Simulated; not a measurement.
SiC (F-43m), computed twice by G0W0.

It takes space group F-43m (No. 216, cubic). Conventional cell: a = 4.358 Å, b = 4.358 Å, c = 4.358 Å, α = 90.00°, β = 90.00°, γ = 90.00°. Si has 4 C at 1.89 Å nearest. Nearest to C lie 4 Si at 1.89 Å. Farther neighbours are not listed.

```
Si C
1.0
     0.00000    2.17900    2.17900
     2.17900    0.00000    2.17900
     2.17900    2.17900    0.00000
Si C
1 1
Direct
  0.00000 0.00000 0.00000
  0.25000 0.25000 0.25000
```

The cell and positions come from the Crystallography Open Database and are kept as given unless a step says otherwise.

The first (start PBE, 10×10×10 mesh, 86 empty bands, screening to 150 eV, hard PAW files; 1 × NVIDIA H100 80GB HBM3 (shared by 6 runs) with 3 threads of AMD EPYC 7R13 (Zen 3), shared host) gave, on its mesh: starting gap 1.36 eV, G0W0 gap 2.19 eV, RPA ε∞ (mean) 6.62, 40 s.

The second gave: starting gap 1.36 eV, G0W0 gap 2.19 eV, RPA ε∞ (mean) 6.59, 7.6 min.

**Question.** What was changed in the input? Choose among start, files, mesh, bands and cutoff, frequency model or another key.

Changed: mesh from 10×10×10 to 14×14×14. The starting gap stayed, which rules out the functional and points to the GW step. Other changes could give like numbers; this is the one that was made.

Limits: not at the basis limit.

[Paths, hosts, dates, memory and timing lines, banners, echoed tables and standing remarks are left out of the program output.]

[Logs are printed without paths, hosts, clocks, repeated set-up lines and the standing remarks that a program may print on its own settings, such as how far it seeks lower states.]

[Runs of the session that timed out or met a known fault of the program may be left out.]

[Cells called generated may have been cut or substituted from an entry of the Crystallography Open Database or the Materials Project.]

[Hosts, paths, dates, database ids (printed as entryN), source tags and the programs' standing remarks are cut or masked in the printed files.]
